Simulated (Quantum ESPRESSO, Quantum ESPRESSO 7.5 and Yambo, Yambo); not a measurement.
**Quasiparticle gap of InS (Pnnm) in Yambo**

How does a plane-wave GW calculation on InS (Pnnm) run from the first input to the gap?

Calculated with Quantum ESPRESSO 7.5 and Yambo 5.3.0; LDA and many-body steps on it, plane waves.

The database entry behind the starting cell differs from later determinations by our own check (old, unrefined inner coordinates), so it need not match the best structure at ambient conditions.

## (1) Set-up

The structure is orthorhombic, space group Pnnm (No. 58). Conventional cell: a = 4.443 Å, b = 10.642 Å, c = 3.940 Å, α = 90.00°, β = 90.00°, γ = 90.00°. In has 3 S at 2.56 to 2.58 Å and 1 In at 2.80 Å nearest. S has 3 In at 2.56 to 2.58 Å nearest. Farther neighbours and most contacts between anions are not listed.

The cell and positions come from the Crystallography Open Database and are kept as given unless a step says otherwise.

## (2) Ground state

This step: Quantum ESPRESSO 7.5; DFT, LDA, plane waves, norm-conserving pseudopotentials.

The ground-state density comes first.

The input, pw.in:

```
&control
  calculation = 'scf'
  prefix = 'x'
  outdir = 'o'
  pseudo_dir = 'pseudo'
/
&system
  ibrav = 0
  nat = 8
  ntyp = 2
  ecutwfc = 80.0
  nbnd = 62
  force_symmorphic = .true.
/
&electrons
  conv_thr = 1e-10
  electron_maxstep = 80
  mixing_beta = 0.5
/
ATOMIC_SPECIES
  In 114.82 In.upf
  S 32.06 S.upf
CELL_PARAMETERS angstrom
  4.4430000000 0.0000000000 0.0000000000
  0.0000000000 10.6420000000 0.0000000000
  0.0000000000 0.0000000000 3.9400000000
ATOMIC_POSITIONS crystal
  In 0.1250000000 0.1210000000 0.0000000000
  In 0.8750000000 0.8790000000 0.0000000000
  In 0.6250000000 0.3790000000 0.5000000000
  In 0.3750000000 0.6210000000 0.5000000000
  S 0.9950000000 0.3550000000 0.0000000000
  S 0.0050000000 0.6450000000 0.0000000000
  S 0.4950000000 0.1450000000 0.5000000000
  S 0.5050000000 0.8550000000 0.5000000000
K_POINTS automatic
  6 2 6 0 0 0
```

Command:

```bash
> OMP_NUM_THREADS=1 mpirun -n 4 pw.x -nk 4 -in pw.in > pw.out
```

Log:

```text
Program PWSCF v.7.5 starts

     This program is part of the open-source Quantum ESPRESSO suite
     for quantum simulation of materials; please cite
         "P. Giannozzi et al., J. Phys.:Condens. Matter 21 395502 (2009);
         "P. Giannozzi et al., J. Phys.:Condens. Matter 29 465901 (2017);
         "P. Giannozzi et al., J. Chem. Phys. 152 154105 (2020);
     in publications or presentations arising from this work. More details at
     Message from routine setup:
     using ibrav=0 with symmetry is DISCOURAGED, use correct ibrav instead

     G-vector sticks info

     bravais-lattice index     =            0
     lattice parameter (alat)  =       8.3961  a.u.
     unit-cell volume          =    1257.1653 (a.u.)^3
     number of atoms/cell      =            8
     number of atomic types    =            2
     number of electrons       =       108.00
     number of Kohn-Sham states=           62
     kinetic-energy cutoff     =      80.0000  Ry
     charge density cutoff     =     320.0000  Ry
     scf convergence threshold =      1.0E-10
     mixing beta               =       0.5000
     number of iterations used =            8  plain     mixing
     Exchange-correlation= SLA  PW   NOGX NOGC
                           (   1   4   0   0   0   0   0)

     celldm(1)=   8.396053  celldm(2)=   0.000000  celldm(3)=   0.000000
     celldm(4)=   0.000000  celldm(5)=   0.000000  celldm(6)=   0.000000

     crystal axes: (cart. coord. in units of alat)
               a(1) = (   1.000000   0.000000   0.000000 )
               a(2) = (   0.000000   2.395228   0.000000 )
               a(3) = (   0.000000   0.000000   0.886788 )

     reciprocal axes: (cart. coord. in units 2 pi/alat)
               b(1) = (  1.000000  0.000000  0.000000 )
               b(2) = (  0.000000  0.417497  0.000000 )
               b(3) = (  0.000000  0.000000  1.127665 )
     Pseudo is Norm-conserving + core correction, Zval = 21.0
     Generated using ONCVPSP code by D. R. Hamann
     Using radial grid of 1894 points,  6 beta functions with:
     Pseudo is Norm-conserving + core correction, Zval =  6.0
     Generated using ONCVPSP code by D. R. Hamann
     Using radial grid of 1132 points,  6 beta functions with:
     In               21.00   114.82000     In( 1.00)
     S                 6.00    32.06000     S ( 1.00)

      4 Sym. Ops., with inversion, found

   Cartesian axes

     site n.     atom                  positions (alat units)
         1        In     tau(   1) = (   0.1250000   0.2898226   0.0000000  )
         2        In     tau(   2) = (   0.8750000   2.1054058   0.0000000  )
         3        In     tau(   3) = (   0.6250000   0.9077916   0.4433941  )
         4        In     tau(   4) = (   0.3750000   1.4874369   0.4433941  )
         5        S      tau(   5) = (   0.9950000   0.8503061   0.0000000  )
         6        S      tau(   6) = (   0.0050000   1.5449223   0.0000000  )
         7        S      tau(   7) = (   0.4950000   0.3473081   0.4433941  )
         8        S      tau(   8) = (   0.5050000   2.0479203   0.4433941  )

     number of k points=    32
                       cart. coord. in units 2pi/alat
        k(    1) = (   0.0000000   0.0000000   0.0000000), wk =   0.0277778
        k(    2) = (   0.0000000   0.0000000   0.1879442), wk =   0.0555556
        k(    3) = (   0.0000000   0.0000000   0.3758883), wk =   0.0555556
        k(    4) = (   0.0000000   0.0000000  -0.5638325), wk =   0.0277778
        k(    5) = (   0.0000000  -0.2087484   0.0000000), wk =   0.0277778
        k(    6) = (   0.0000000  -0.2087484   0.1879442), wk =   0.0555556
        k(    7) = (   0.0000000  -0.2087484   0.3758883), wk =   0.0555556
        k(    8) = (   0.0000000  -0.2087484  -0.5638325), wk =   0.0277778
        k(    9) = (   0.1666667   0.0000000   0.0000000), wk =   0.0555556
        k(   10) = (   0.1666667   0.0000000   0.1879442), wk =   0.1111111
     [... 20 further rows ...]
        k(   31) = (  -0.5000000  -0.2087484   0.3758883), wk =   0.0555556
        k(   32) = (  -0.5000000  -0.2087484  -0.5638325), wk =   0.0277778

     Dense  grid:   121399 G-vectors     FFT dimensions: (  48, 120,  45)

     Initial potential from superposition of free atoms

     starting charge     107.9883, renormalised to     108.0000
     Starting wfcs are   68 randomized atomic wfcs

     per-process dynamical memory:   217.2 Mb

     Self-consistent Calculation

     iteration #  1     ecut=    80.00 Ry     beta= 0.50

     Threshold (ethr) on eigenvalues was too large:
     Diagonalizing with lowered threshold

     total energy              =   -1683.49067747 Ry
     estimated scf accuracy    <       0.36365147 Ry

     iteration #  2     ecut=    80.00 Ry     beta= 0.50

     total energy              =   -1683.58422261 Ry
     estimated scf accuracy    <       0.06117035 Ry

     iteration #  3     ecut=    80.00 Ry     beta= 0.50

     total energy              =   -1683.59335373 Ry
     estimated scf accuracy    <       0.00469288 Ry

     iteration #  4     ecut=    80.00 Ry     beta= 0.50

     total energy              =   -1683.59361182 Ry
     estimated scf accuracy    <       0.00019668 Ry

     iteration #  5     ecut=    80.00 Ry     beta= 0.50

     total energy              =   -1683.59364011 Ry
     estimated scf accuracy    <       0.00002282 Ry

     iteration #  6     ecut=    80.00 Ry     beta= 0.50

     total energy              =   -1683.59364110 Ry
     estimated scf accuracy    <       0.00004096 Ry

     iteration #  7     ecut=    80.00 Ry     beta= 0.50

     total energy              =   -1683.59364733 Ry
     estimated scf accuracy    <       0.00000140 Ry

     iteration #  8     ecut=    80.00 Ry     beta= 0.50

     total energy              =   -1683.59364755 Ry
     estimated scf accuracy    <       0.00000010 Ry

     iteration #  9     ecut=    80.00 Ry     beta= 0.50

     total energy              =   -1683.59364756 Ry
     estimated scf accuracy    <       0.00000001 Ry

     iteration # 10     ecut=    80.00 Ry     beta= 0.50

     total energy              =   -1683.59364756 Ry
     estimated scf accuracy    <          4.7E-10 Ry

     iteration # 11     ecut=    80.00 Ry     beta= 0.50

     End of self-consistent calculation

          k = 0.0000 0.0000 0.0000 ( 15179 PWs)   bands (ev):

  -105.7787-105.7787-105.7773-105.7772 -64.3875 -64.3875 -64.3864 -64.3864
   -64.3803 -64.3802 -64.3785 -64.3785 -64.3426 -64.3425 -64.3207 -64.3205
    -5.6463  -5.5698  -5.4169  -5.2513  -5.2284  -5.2203  -5.2038  -5.1720
    -5.1613  -5.1561  -5.1415  -5.1316  -5.1155  -5.1059  -5.1036  -4.9978
    -4.9861  -4.9348  -4.9277  -4.8628  -4.4892  -3.9902  -2.9931  -2.2064
     3.1094   4.2133   4.3864   5.0615   5.9569   6.0355   6.0575   6.5207
     6.5539   6.5592   7.1077   7.6033   7.7222   7.9478  10.0596  11.2107
    11.9694  12.2404  12.8731  13.0968  13.8255  14.3263

          k = 0.0000 0.0000 0.1879 ( 15159 PWs)   bands (ev):

  -105.7787-105.7787-105.7773-105.7772 -64.3875 -64.3875 -64.3864 -64.3864
   -64.3803 -64.3803 -64.3786 -64.3786 -64.3426 -64.3425 -64.3207 -64.3206
    -5.6270  -5.5534  -5.4081  -5.3005  -5.2885  -5.2580  -5.2135  -5.1956
    -5.1770  -5.1438  -5.1283  -5.1249  -5.1205  -5.1021  -5.0832  -4.9947
    -4.9906  -4.9645  -4.9138  -4.8474  -4.2435  -3.7769  -2.9251  -2.1988
[...]
12.1362  12.4403  12.9796  13.0920  13.3976  13.7577

          k = 0.0000 0.0000 0.3759 ( 15165 PWs)   bands (ev):

  -105.7787-105.7787-105.7773-105.7772 -64.3875 -64.3875 -64.3864 -64.3864
[...]
-5.5843  -5.5145  -5.4405  -5.3864  -5.3693  -5.3386  -5.2183  -5.2053
    -5.1797  -5.1567  -5.1223  -5.1095  -5.0909  -5.0701  -5.0519  -5.0040
    -4.9973  -4.9941  -4.8794  -4.8365  -3.6942  -3.2589  -2.8632  -2.2899
     2.2125   3.0858   3.6542   4.4870   4.9952   6.0037   6.2152   6.6217
     6.7326   7.3909   7.5650   7.6338   7.7216   8.1749  10.7935  11.3699
    11.5471  12.1481  12.1585  12.5733  12.9556  13.4167

          k = 0.0000 0.0000-0.5638 ( 15194 PWs)   bands (ev):

     [... further k-points ...]

     highest occupied, lowest unoccupied level (ev):     8.8717    9.7942

!    total energy              =   -1683.59364756 Ry
     estimated scf accuracy    <          6.6E-11 Ry

     The total energy is the sum of the following terms:
     one-electron contribution =   -1118.60073740 Ry
     hartree contribution      =     574.02987862 Ry
     xc contribution           =    -248.37971856 Ry
     ewald contribution        =    -890.64307022 Ry

     convergence has been achieved in  11 iterations

     XML data file, charge density, pseudopotentials, collected wavefunctions

=------------------------------------------------------------------------------=
   JOB DONE.
=------------------------------------------------------------------------------=
```

Run time: 3 min. Hardware: 4 MPI ranks of Arm Neoverse V1, shared host; peak memory 1.2 GiB.

Numbers from this step:

| Quantity | Value |
| --- | --- |
| total energy | -22906.4585 eV |
| gap | 0.9225 eV |
| k of the valence top | 0.3333, 0, 0 |
| k of the conduction bottom | -0.5, -0.5, -0.5 |
| least direct gap | 1.600 eV |

The gap is indirect, with the least direct gap 0.68 eV higher.

## (3) Bands along the symmetry lines

The cheap functional maps the bands first; the places of the edges decide which points the dearer methods must see.

The input, pw.in:

```
&control
  calculation = 'bands'
  prefix = 'x'
  outdir = 'o'
  pseudo_dir = 'pseudo'
/
&system
  ibrav = 0
  nat = 8
  ntyp = 2
  ecutwfc = 80.0
  nbnd = 60
  force_symmorphic = .true.
/
&electrons
  conv_thr = 1e-9
  electron_maxstep = 80
  diago_full_acc = .true.
  diago_thr_init = 5e-6
/
ATOMIC_SPECIES
  In 114.82 In.upf
  S 32.06 S.upf
CELL_PARAMETERS angstrom
  4.4430000000 0.0000000000 0.0000000000
  0.0000000000 10.6420000000 0.0000000000
  0.0000000000 0.0000000000 3.9400000000
ATOMIC_POSITIONS crystal
  In 0.1250000000 0.1210000000 0.0000000000
  In 0.8750000000 0.8790000000 0.0000000000
  In 0.6250000000 0.3790000000 0.5000000000
  In 0.3750000000 0.6210000000 0.5000000000
  S 0.9950000000 0.3550000000 0.0000000000
  S 0.0050000000 0.6450000000 0.0000000000
  S 0.4950000000 0.1450000000 0.5000000000
  S 0.5050000000 0.8550000000 0.5000000000
K_POINTS crystal
  100
  0.00000000 0.00000000 0.00000000 1
  0.06250000 0.00000000 0.00000000 1
  0.12500000 0.00000000 0.00000000 1
  0.18750000 0.00000000 0.00000000 1
  0.25000000 0.00000000 0.00000000 1
  0.31250000 0.00000000 0.00000000 1
  0.37500000 0.00000000 0.00000000 1
  0.43750000 0.00000000 0.00000000 1
  0.50000000 0.00000000 0.00000000 1
  0.50000000 0.06250000 0.00000000 1
  0.50000000 0.12500000 0.00000000 1
  0.50000000 0.18750000 0.00000000 1
  0.50000000 0.25000000 0.00000000 1
  0.50000000 0.31250000 0.00000000 1
  0.50000000 0.37500000 0.00000000 1
  0.50000000 0.43750000 0.00000000 1
  0.50000000 0.50000000 0.00000000 1
  0.43750000 0.50000000 0.00000000 1
  0.37500000 0.50000000 0.00000000 1
  0.31250000 0.50000000 0.00000000 1
  0.25000000 0.50000000 0.00000000 1
  0.18750000 0.50000000 0.00000000 1
  0.12500000 0.50000000 0.00000000 1
  0.06250000 0.50000000 0.00000000 1
  0.00000000 0.50000000 0.00000000 1
  0.00000000 0.43750000 0.00000000 1
  0.00000000 0.37500000 0.00000000 1
  0.00000000 0.31250000 0.00000000 1
  0.00000000 0.25000000 0.00000000 1
  0.00000000 0.18750000 0.00000000 1
  0.00000000 0.12500000 0.00000000 1
  0.00000000 0.06250000 0.00000000 1
  0.00000000 0.00000000 0.00000000 1
  0.00000000 0.00000000 0.06250000 1
  0.00000000 0.00000000 0.12500000 1
  0.00000000 0.00000000 0.18750000 1
  0.00000000 0.00000000 0.25000000 1
  0.00000000 0.00000000 0.31250000 1
  0.00000000 0.00000000 0.37500000 1
  0.00000000 0.00000000 0.43750000 1
  0.00000000 0.00000000 0.50000000 1
  0.06250000 0.00000000 0.50000000 1
  0.12500000 0.00000000 0.50000000 1
  0.18750000 0.00000000 0.50000000 1
  0.25000000 0.00000000 0.50000000 1
  0.31250000 0.00000000 0.50000000 1
  0.37500000 0.00000000 0.50000000 1
  0.43750000 0.00000000 0.50000000 1
  0.50000000 0.00000000 0.50000000 1
  0.50000000 0.06250000 0.50000000 1
  0.50000000 0.12500000 0.50000000 1
  0.50000000 0.18750000 0.50000000 1
  0.50000000 0.25000000 0.50000000 1
  0.50000000 0.31250000 0.50000000 1
  0.50000000 0.37500000 0.50000000 1
  0.50000000 0.43750000 0.50000000 1
  0.50000000 0.50000000 0.50000000 1
  0.43750000 0.50000000 0.50000000 1
  0.37500000 0.50000000 0.50000000 1
  0.31250000 0.50000000 0.50000000 1
  0.25000000 0.50000000 0.50000000 1
  0.18750000 0.50000000 0.50000000 1
  0.12500000 0.50000000 0.50000000 1
  0.06250000 0.50000000 0.50000000 1
  0.00000000 0.50000000 0.50000000 1
  0.00000000 0.43750000 0.50000000 1
  0.00000000 0.37500000 0.50000000 1
  0.00000000 0.31250000 0.50000000 1
  0.00000000 0.25000000 0.50000000 1
  0.00000000 0.18750000 0.50000000 1
  0.00000000 0.12500000 0.50000000 1
  0.00000000 0.06250000 0.50000000 1
  0.00000000 0.00000000 0.50000000 1
  0.50000000 0.00000000 0.00000000 1
  0.50000000 0.00000000 0.06250000 1
  0.50000000 0.00000000 0.12500000 1
  0.50000000 0.00000000 0.18750000 1
  0.50000000 0.00000000 0.25000000 1
  0.50000000 0.00000000 0.31250000 1
  0.50000000 0.00000000 0.37500000 1
  0.50000000 0.00000000 0.43750000 1
  0.50000000 0.00000000 0.50000000 1
  0.00000000 0.50000000 0.00000000 1
  0.00000000 0.50000000 0.06250000 1
  0.00000000 0.50000000 0.12500000 1
  0.00000000 0.50000000 0.18750000 1
  0.00000000 0.50000000 0.25000000 1
  0.00000000 0.50000000 0.31250000 1
  0.00000000 0.50000000 0.37500000 1
  0.00000000 0.50000000 0.43750000 1
  0.00000000 0.50000000 0.50000000 1
  0.50000000 0.50000000 0.00000000 1
  0.50000000 0.50000000 0.06250000 1
  0.50000000 0.50000000 0.12500000 1
  0.50000000 0.50000000 0.18750000 1
  0.50000000 0.50000000 0.25000000 1
  0.50000000 0.50000000 0.31250000 1
  0.50000000 0.50000000 0.37500000 1
  0.50000000 0.50000000 0.43750000 1
  0.50000000 0.50000000 0.50000000 1
```

Log:

```text
[banner, memory and clock lines left out]
Program PWSCF v.7.5 starts

     Atomic positions and unit cell read from directory:
     o/x.save/

     Message from routine setup:
     using ibrav=0 with symmetry is DISCOURAGED, use correct ibrav instead

     G-vector sticks info

     bravais-lattice index     =            0
     lattice parameter (alat)  =       8.3961  a.u.
     unit-cell volume          =    1257.1653 (a.u.)^3
     number of atoms/cell      =            8
     number of atomic types    =            2
     number of electrons       =       108.00
     number of Kohn-Sham states=           60
     kinetic-energy cutoff     =      80.0000  Ry
     charge density cutoff     =     320.0000  Ry
     Exchange-correlation= SLA  PW   NOGX NOGC
                           (   1   4   0   0   0   0   0)

     celldm(1)=   8.396053  celldm(2)=   0.000000  celldm(3)=   0.000000
     celldm(4)=   0.000000  celldm(5)=   0.000000  celldm(6)=   0.000000

     crystal axes: (cart. coord. in units of alat)
               a(1) = (   1.000000   0.000000   0.000000 )
               a(2) = (   0.000000   2.395228   0.000000 )
               a(3) = (   0.000000   0.000000   0.886788 )

     reciprocal axes: (cart. coord. in units 2 pi/alat)
               b(1) = (  1.000000  0.000000  0.000000 )
               b(2) = (  0.000000  0.417497  0.000000 )
               b(3) = (  0.000000  0.000000  1.127665 )
     Pseudo is Norm-conserving + core correction, Zval = 21.0
     Generated using ONCVPSP code by D. R. Hamann
     Using radial grid of 1894 points,  6 beta functions with:
     Pseudo is Norm-conserving + core correction, Zval =  6.0
     Generated using ONCVPSP code by D. R. Hamann
     Using radial grid of 1132 points,  6 beta functions with:
     In               21.00   114.82000     In( 1.00)
     S                 6.00    32.06000     S ( 1.00)

      4 Sym. Ops., with inversion, found

   Cartesian axes

     site n.     atom                  positions (alat units)
         1        In     tau(   1) = (   0.1250000   0.2898226   0.0000000  )
         2        In     tau(   2) = (   0.8750000   2.1054058   0.0000000  )
         3        In     tau(   3) = (   0.6250000   0.9077916   0.4433941  )
         4        In     tau(   4) = (   0.3750000   1.4874369   0.4433941  )
         5        S      tau(   5) = (   0.9950000   0.8503061   0.0000000  )
         6        S      tau(   6) = (   0.0050000   1.5449223   0.0000000  )
         7        S      tau(   7) = (   0.4950000   0.3473081   0.4433941  )
         8        S      tau(   8) = (   0.5050000   2.0479203   0.4433941  )

     number of k points=   100

     Number of k-points >= 100: set verbosity='high' to print them.

     Dense  grid:   121399 G-vectors     FFT dimensions: (  48, 120,  45)

     The potential is recalculated from file :
     o/x.save/charge-density

     Starting wfcs are   68 randomized atomic wfcs

     Band Structure Calculation

     End of band structure calculation

     Number of k-points >= 100: set verbosity='high' to print the bands.

     XML data file, pseudopotentials, collected wavefunctions
```

The job ended after 2.1 min (4 MPI ranks; peak memory 0.72 GiB; 8.4 min of CPU time).

This step gave:

| Property | Result |
| --- | --- |
| gap | 0.5121 eV |
| k of the valence top | 0.375, 0, 0 |
| k of the conduction bottom | 0, 0.3125, 0 |
| least direct gap | 1.280 eV |

The gap is 0.512 eV, −0.410 eV from the run before at this level.

The electronic bands at the labelled points (eV, zero at the top of the highest filled band):

| point | band 51 | band 52 | band 53 | band 54 | band 55 | band 56 | band 57 | band 58 |
| --- | --- | --- | --- | --- | --- | --- | --- | --- |
| Γ | -1.87 | -1.38 | -1.26 | -1.03 | 1.08 | 2.23 | 2.99 | 3.26 |
| halfway | -1.31 | -1.28 | -1.18 | -0.53 | 1.76 | 2.19 | 2.71 | 3.02 |
| X | -0.86 | -0.86 | -0.36 | -0.36 | 1.69 | 1.69 | 2.92 | 2.92 |
| halfway | -1.18 | -1.18 | -0.27 | -0.27 | 1.66 | 1.66 | 2.87 | 2.87 |
| S | -1.61 | -1.61 | -0.21 | -0.21 | 1.60 | 1.60 | 2.94 | 2.94 |
| halfway | -1.47 | -1.47 | -0.61 | -0.61 | 1.36 | 1.36 | 2.75 | 2.75 |
| Y | -1.50 | -1.50 | -1.18 | -1.18 | 0.87 | 0.87 | 3.37 | 3.37 |
| halfway | -1.73 | -1.45 | -1.32 | -0.78 | 0.58 | 1.76 | 3.17 | 3.65 |
| Γ | -1.87 | -1.38 | -1.26 | -1.03 | 1.08 | 2.23 | 2.99 | 3.26 |
| halfway | -1.55 | -1.31 | -1.25 | -1.06 | 2.09 | 2.32 | 2.53 | 3.28 |
| Z | -1.18 | -1.18 | -0.98 | -0.98 | 1.79 | 1.79 | 2.64 | 2.64 |
| halfway | -1.97 | -1.97 | -1.35 | -1.35 | 2.23 | 2.23 | 2.74 | 2.74 |
| U | -2.69 | -2.69 | -2.06 | -2.06 | 1.94 | 1.94 | 3.69 | 3.69 |
| halfway | -2.53 | -2.53 | -1.62 | -1.62 | 1.40 | 1.40 | 3.77 | 3.77 |
| R | -2.84 | -2.84 | -1.08 | -1.08 | 0.81 | 0.81 | 3.87 | 3.87 |
| halfway | -1.83 | -1.83 | -1.17 | -1.17 | 1.36 | 1.36 | 3.08 | 3.08 |
| T | -1.40 | -1.40 | -0.94 | -0.94 | 1.74 | 1.74 | 2.59 | 2.59 |
| halfway | -1.28 | -1.28 | -0.96 | -0.96 | 1.79 | 1.79 | 2.56 | 2.56 |
| Z | -1.18 | -1.18 | -0.98 | -0.98 | 1.79 | 1.79 | 2.64 | 2.64 |
| jump to X | -0.86 | -0.86 | -0.36 | -0.36 | 1.69 | 1.69 | 2.92 | 2.92 |
| halfway | -1.51 | -1.51 | -0.98 | -0.98 | 2.21 | 2.21 | 3.29 | 3.29 |
| U | -2.69 | -2.69 | -2.06 | -2.06 | 1.94 | 1.94 | 3.69 | 3.69 |
| jump to Y | -1.50 | -1.50 | -1.18 | -1.18 | 0.87 | 0.87 | 3.37 | 3.37 |
| halfway | -1.68 | -1.68 | -0.81 | -0.81 | 1.42 | 1.42 | 3.09 | 3.09 |
| T | -1.40 | -1.40 | -0.94 | -0.94 | 1.74 | 1.74 | 2.59 | 2.59 |
| jump to S | -1.61 | -1.61 | -0.21 | -0.21 | 1.60 | 1.60 | 2.94 | 2.94 |

(Part 1 of 3 ends here.)

[Paths, hosts, dates, memory and timing lines, banners, echoed tables and standing remarks are left out of the program output.]

[Logs are printed without paths, hosts, clocks, repeated set-up lines and the standing remarks that a program may print on its own settings, such as how far it seeks lower states.]

[Runs of the session that timed out or met a known fault of the program may be left out.]

[Hosts, paths, dates, database ids (printed as entryN), source tags and the programs' standing remarks are cut or masked in the printed files.]
